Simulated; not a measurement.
**Screening in BaTiO3 (R3m)**

Aim: the electronic dielectric constant of BaTiO3 (R3m) by perturbation theory, a sum over states and the RPA step of G0W0.

Method: linear response on r2SCAN, plane waves, PAW.

Most raw output is cut from this account.

### 1. Set-up

Symmetry: R3m, No. 160, trigonal system. Conventional cell: a = 5.655 Å, b = 5.655 Å, c = 6.955 Å, α = 90.00°, β = 90.00°, γ = 120.00°. Nearest to Ba lie 12 O at 2.79 to 2.89 Å. Nearest to Ti lie 6 O at 1.87 to 2.14 Å. Nearest to O lie 2 Ti at 1.87 to 2.14 Å and 4 Ba at 2.79 to 2.89 Å. Farther neighbours and most contacts between anions are not listed.

The cell and positions come from the Crystallography Open Database and are kept as given unless a step says otherwise. Spin-orbit coupling is left out unless a step names it. The default PAW set here is soft_2. Its files were made with PBE.

### 2. Response to a homogeneous field

ε∞ sets how strongly the crystal screens. Perturbation theory gives it with local fields and without a sum over empty bands.

This step: dielectric response by perturbation theory, r2SCAN, plane waves, PAW.

input.yaml

```yaml
crystal:
  lattice:
    - [2.8273666084, 1.6323808724, 2.3183934932]
    - [-2.8273666084, 1.6323808724, 2.3183934932]
    - [0.0, -3.2647617449, 2.3183934932]
  atoms:
    - { symbol: Ba, position: [0.0, 0.0, 0.0] }
    - { symbol: Ti, position: [0.4845, 0.4845, 0.4845] }
    - { symbol: O, position: [0.5086, 0.5086, 0.0175] }
    - { symbol: O, position: [0.0175, 0.5086, 0.5086] }
    - { symbol: O, position: [0.5086, 0.0175, 0.5086] }
kpoints:
  mp_grid: { grid: [6, 6, 6] }
hamiltonian:
  xc: r2scan
scf:
  occupations: { method: fixed }
dielectric: {}
```

Command:

```bash
dft run input.yaml --threads 3 --pin off --max-ram 92160MiB --backend cuda --events-out ev --progress --plain --runs-dir out --devices 1 --max-vram 13GiB  # rebuilt from the run's record
```

Run time: 56 s. Hardware: 1 × NVIDIA H100 80GB HBM3 (shared by 6 runs) with 3 threads of AMD EPYC 7R13 (Zen 3), shared host; peak memory 1.8 GiB; 73 s of CPU time.

Numbers from this step:

```yaml
stated_error_of_eps_infinity: 0.016
```

One over ε∞ averages 0.19, somewhat under the quarter of exact exchange in PBE0.

High-frequency dielectric tensor:

```
5.48 0.00 0.00
0.00 5.48 0.00
0.00 0.00 5.05
```

Born effective charge (e), principal values of the symmetric part by kind of site:

| atom | atoms with these values | low | middle | high | mean |
| --- | --- | --- | --- | --- | --- |
| Ba1 | 1 | 2.74 | 2.78 | 2.78 | 2.77 |
| Ti2 | 1 | 5.45 | 6.42 | 6.42 | 6.10 |
| O3 | 3 | -4.94 | -1.97 | -1.97 | -2.96 |

In full for O3:

```
-1.97  0.00  0.00
 0.00 -4.17  1.40
 0.00  1.19 -2.73
```

### 3. Independent-particle spectrum

The independent-particle spectrum shows where the oscillator strength lies, before excitons and local fields.

This step: independent-particle optics on r2SCAN, plane waves, PAW.

input.yaml: that of step 2 with these lines changed.

```diff
@@ -17,2 +17,4 @@
   occupations: { method: fixed }
-dielectric: {}
+  n_extra_bands: 44
+output:
+  optics: { e_range: [0, 25], de: 0.1, sigma: 0.2 }
```

The job ended after 66 s (1 × NVIDIA H100 80GB HBM3 (shared by 6 runs) with 3 threads; peak memory 1.6 GiB; 2.3 min of CPU time).

This step gave:

```
ε∞ without local fields (xx, yy, zz)                                   : 5.638, 5.638, 5.281
electrons in the f-sum (xx, yy, zz)                                    : 29.09, 29.09, 29.06
bands in the explicit sum (the static value is completed to all bands) : 64
```

The sum gives ε∞ = 5.64 and 5.28 without local fields.

The ε₂ has structure finer than the step of the table below, so its rows give means over 1 eV, whole bins alone (the curve runs from 0 to 25 eV). Peaks (eV: height): xx=yy 4.8: 9.82, 7.6: 4.41, 9.3: 4.65, 19.4: 4.79; zz 4.8: 7.47, 7.6: 4.62, 9.6: 4.66, 19.9: 4.78.

Independent particles, no local fields, Gaussian width 0.2 eV. The ε₂ by photon energy; means over each step:

| photon energy (eV) | xx=yy | zz |
| --- | --- | --- |
| 2 | 0 | 0 |
| 3 | 0.486 | 0.362 |
| 4 | 4.82 | 3.66 |
| 5 | 7.03 | 5.65 |
| 6 | 3.25 | 3.44 |
| 7 | 3.38 | 3.47 |
| 8 | 3.91 | 3.99 |
| 9 | 4.10 | 3.82 |
| 10 | 4.23 | 4.18 |
| 11 | 3.85 | 4.06 |
| 12 | 3.04 | 2.92 |
| 13 | 1.91 | 1.93 |
| 14 | 1.02 | 1.05 |
| 15 | 0.649 | 0.657 |
| 16 | 0.617 | 0.630 |
| 17 | 1.39 | 1.41 |
| 18 | 2.05 | 2.10 |
| 19 | 3.79 | 3.83 |
| 20 | 4.13 | 4.16 |
| 21 | 2.12 | 2.19 |
| 22 | 1.89 | 1.92 |
| 23 | 1.38 | 1.43 |
| 24 | 1.01 | 0.951 |

Independent particles, no local fields, Gaussian width 0.2 eV. The loss function by photon energy; read off at these points:

| photon energy (eV) | xx=yy | zz |
| --- | --- | --- |
| 2.50 | 0 | 0 |
| 3.00 | 0.00153 | 0.00104 |
| 3.50 | 0.0232 | 0.0235 |
| 4.00 | 0.0440 | 0.0432 |
| 4.50 | 0.0634 | 0.0671 |
| 5.00 | 0.123 | 0.143 |
| 5.30 | 0.251 | 0.177 |
| 5.50 | 0.216 | 0.151 |
| 6.00 | 0.188 | 0.165 |
| 6.50 | 0.173 | 0.152 |
| 7.00 | 0.119 | 0.119 |
| 7.50 | 0.147 | 0.137 |
| 8.00 | 0.185 | 0.185 |
| 8.50 | 0.188 | 0.205 |
| 9.00 | 0.158 | 0.151 |
| 9.50 | 0.185 | 0.176 |
| 10.00 | 0.227 | 0.228 |
| 10.50 | 0.236 | 0.217 |
| 11.00 | 0.247 | 0.235 |
| 11.50 | 0.296 | 0.290 |
| 12.00 | 0.325 | 0.355 |
| 12.50 | 0.376 | 0.376 |
| 13.00 | 0.471 | 0.506 |
| 13.50 | 0.818 | 0.779 |
| 14.00 | 0.936 | 0.907 |
| 14.40 | 0.951 | 0.896 |
| 14.50 | 0.922 | 0.872 |
| 15.00 | 0.666 | 0.605 |
| 15.50 | 0.268 | 0.250 |
| 16.00 | 0.156 | 0.143 |
| 16.50 | 0.170 | 0.167 |
| 17.00 | 0.237 | 0.231 |
| 17.50 | 0.190 | 0.183 |
| 18.00 | 0.187 | 0.181 |
| 18.50 | 0.187 | 0.183 |
| 19.00 | 0.178 | 0.184 |
| 19.50 | 0.205 | 0.208 |
| 20.00 | 0.213 | 0.208 |
| 20.50 | 0.298 | 0.303 |
| 21.00 | 0.432 | 0.412 |
| 21.50 | 0.491 | 0.481 |
| 22.00 | 0.493 | 0.498 |
| 22.50 | 0.466 | 0.453 |
| 23.00 | 0.577 | 0.516 |
| 23.50 | 0.671 | 0.644 |
| 24.00 | 0.841 | 0.852 |
| 24.50 | 0.809 | 0.864 |
| 25.00 | 0.946 | 0.959 |

### 4. RPA screening from the G0W0 run

G0W0 replaces the xc potential by the self-energy, built once from these orbitals. Only a window of levels is corrected, while the sums run over the empty bands that the input names.

This step: G0W0 on r2SCAN, plane waves, PAW.

input.yaml, the sections that differ from step 3:

```yaml
kpoints:
  mp_grid: { grid: [4, 4, 4] }
scf:
  occupations: { method: fixed }
gw:
  n_empty_bands: 508
  ecut_chi: 230.0
  qp_bands: [v2, c2]
  qp_kpoints: band_edges
  screening: { model: contour_deformation }
# crystal, hamiltonian: as in step 3
# output: removed
```

Run time: 45 s. Hardware: 1 × NVIDIA H100 80GB HBM3 (shared by 6 runs) with 3 threads; peak memory 1.9 GiB; 90 s of CPU time.

Numbers from this step:

```
bands summed                                 : 528
RPA ε∞ on this mesh (eigenvalues)            : 4.731, 5.123, 5.123
plane waves in the screening matrix          : 485
G0W0 gap on the mesh                         : 4.087 eV
k of the valence top                         : -0.5, -0.5, -0.5
k of the conduction bottom                   : 0, 0, 0
starting gap on the mesh                     : 2.797 eV
least direct G0W0 gap on the computed points : 4.470 eV
```

The gap on the mesh goes from 2.80 eV to 4.09 eV, a correction of +1.29 eV. Between the two edge states, bare exchange in place of the xc potential would open the gap by 11.91 eV, and correlation takes back 10.62 eV.

Mean over the mesh in bins of 0.25 1/Å. The static inverse dielectric function, diagonal by length of q+G:

| length of q+G (Å⁻¹) | static inverse dielectric function, diagonal |
| --- | --- |
| 0.50 | 0.252 |
| 0.72 | 0.298 |
| 0.96 | 0.350 |
| 1.25 | 0.423 |
| 1.52 | 0.488 |
| 1.75 | 0.541 |
| 2.03 | 0.602 |
| 2.26 | 0.648 |
| 2.49 | 0.692 |
| 2.75 | 0.734 |
| 2.99 | 0.768 |
| 3.25 | 0.799 |
| 3.50 | 0.823 |
| 3.74 | 0.844 |
| 4.00 | 0.864 |
| 4.26 | 0.881 |
| 4.50 | 0.895 |
| 4.77 | 0.909 |
| 5.02 | 0.921 |
| 5.26 | 0.931 |
| 5.51 | 0.940 |
| 5.74 | 0.948 |
| 6.00 | 0.955 |
| 6.25 | 0.962 |
| 6.49 | 0.967 |
| 6.75 | 0.972 |
| 7.01 | 0.977 |
| 7.25 | 0.980 |
| 7.51 | 0.984 |
| 7.70 | 0.986 |

### 5. The values together

Times are wall times on 1 × NVIDIA H100 80GB HBM3 (shared by 6 runs) with 3 threads of AMD EPYC 7R13 (Zen 3), shared host, good to a factor of about two.

| method | mesh | ε∞, low | middle | high | mean | time |
| --- | --- | --- | --- | --- | --- | --- |
| perturbation theory (local fields and xc kernel) | 6×6×6 (response on 216 points) | 5.05 | 5.48 | 5.48 | 5.34 | 56 s |
| sum over states (no local fields) | 6×6×6 | 5.28 | 5.64 | 5.64 | 5.52 | 66 s |
| RPA with local fields, on the GW mesh | 4×4×4 | 4.73 | 5.12 | 5.12 | 4.99 | 45 s |

### 6. Summary of results

```
perturbation theory (local fields and xc kernel) : 5.05, 5.48, 5.48
sum over states (no local fields)                : 5.28, 5.64, 5.64
RPA with local fields, on the GW mesh            : 4.73, 5.12, 5.12
```

Mean Born effective charge: Ba1 2.77, Ti2 6.10, O3 -2.96 e. Distinct peaks of the ε₂ (xx=yy) stand at 4.8, 7.6, 9.3 and 19.4 eV; the one at 4.8 eV is strongest. The most distinct maxima of the loss function (xx=yy) lie at 5.3 and 14.4 eV, the highest at 14.4 eV. The sum without local fields gives 5.52 in the mean against 5.34 by perturbation theory; local fields lower ε∞ and the xc kernel gives part of it back, though the sum also carries the error of its own mesh. The RPA values on the 4×4×4 mesh average 0.94 times those of perturbation theory (means 4.99 and 5.34). Without the xc kernel RPA should lie a little lower, as the mean does. r2SCAN usually puts the gap too low, which tends to raise ε∞. Ions are clamped, so the lattice part of the static constant is not in these numbers.

[Paths, hosts, dates, memory and timing lines, banners, echoed tables and standing remarks are left out of the program output.]

[Logs are printed without paths, hosts, clocks, repeated set-up lines and the standing remarks that a program may print on its own settings, such as how far it seeks lower states.]

[Runs of the session that timed out or met a known fault of the program may be left out.]

[Cells called generated may have been cut or substituted from an entry of the Crystallography Open Database or the Materials Project.]

[Hosts, paths, dates, database ids (printed as entryN), source tags and the programs' standing remarks are cut or masked in the printed files.]
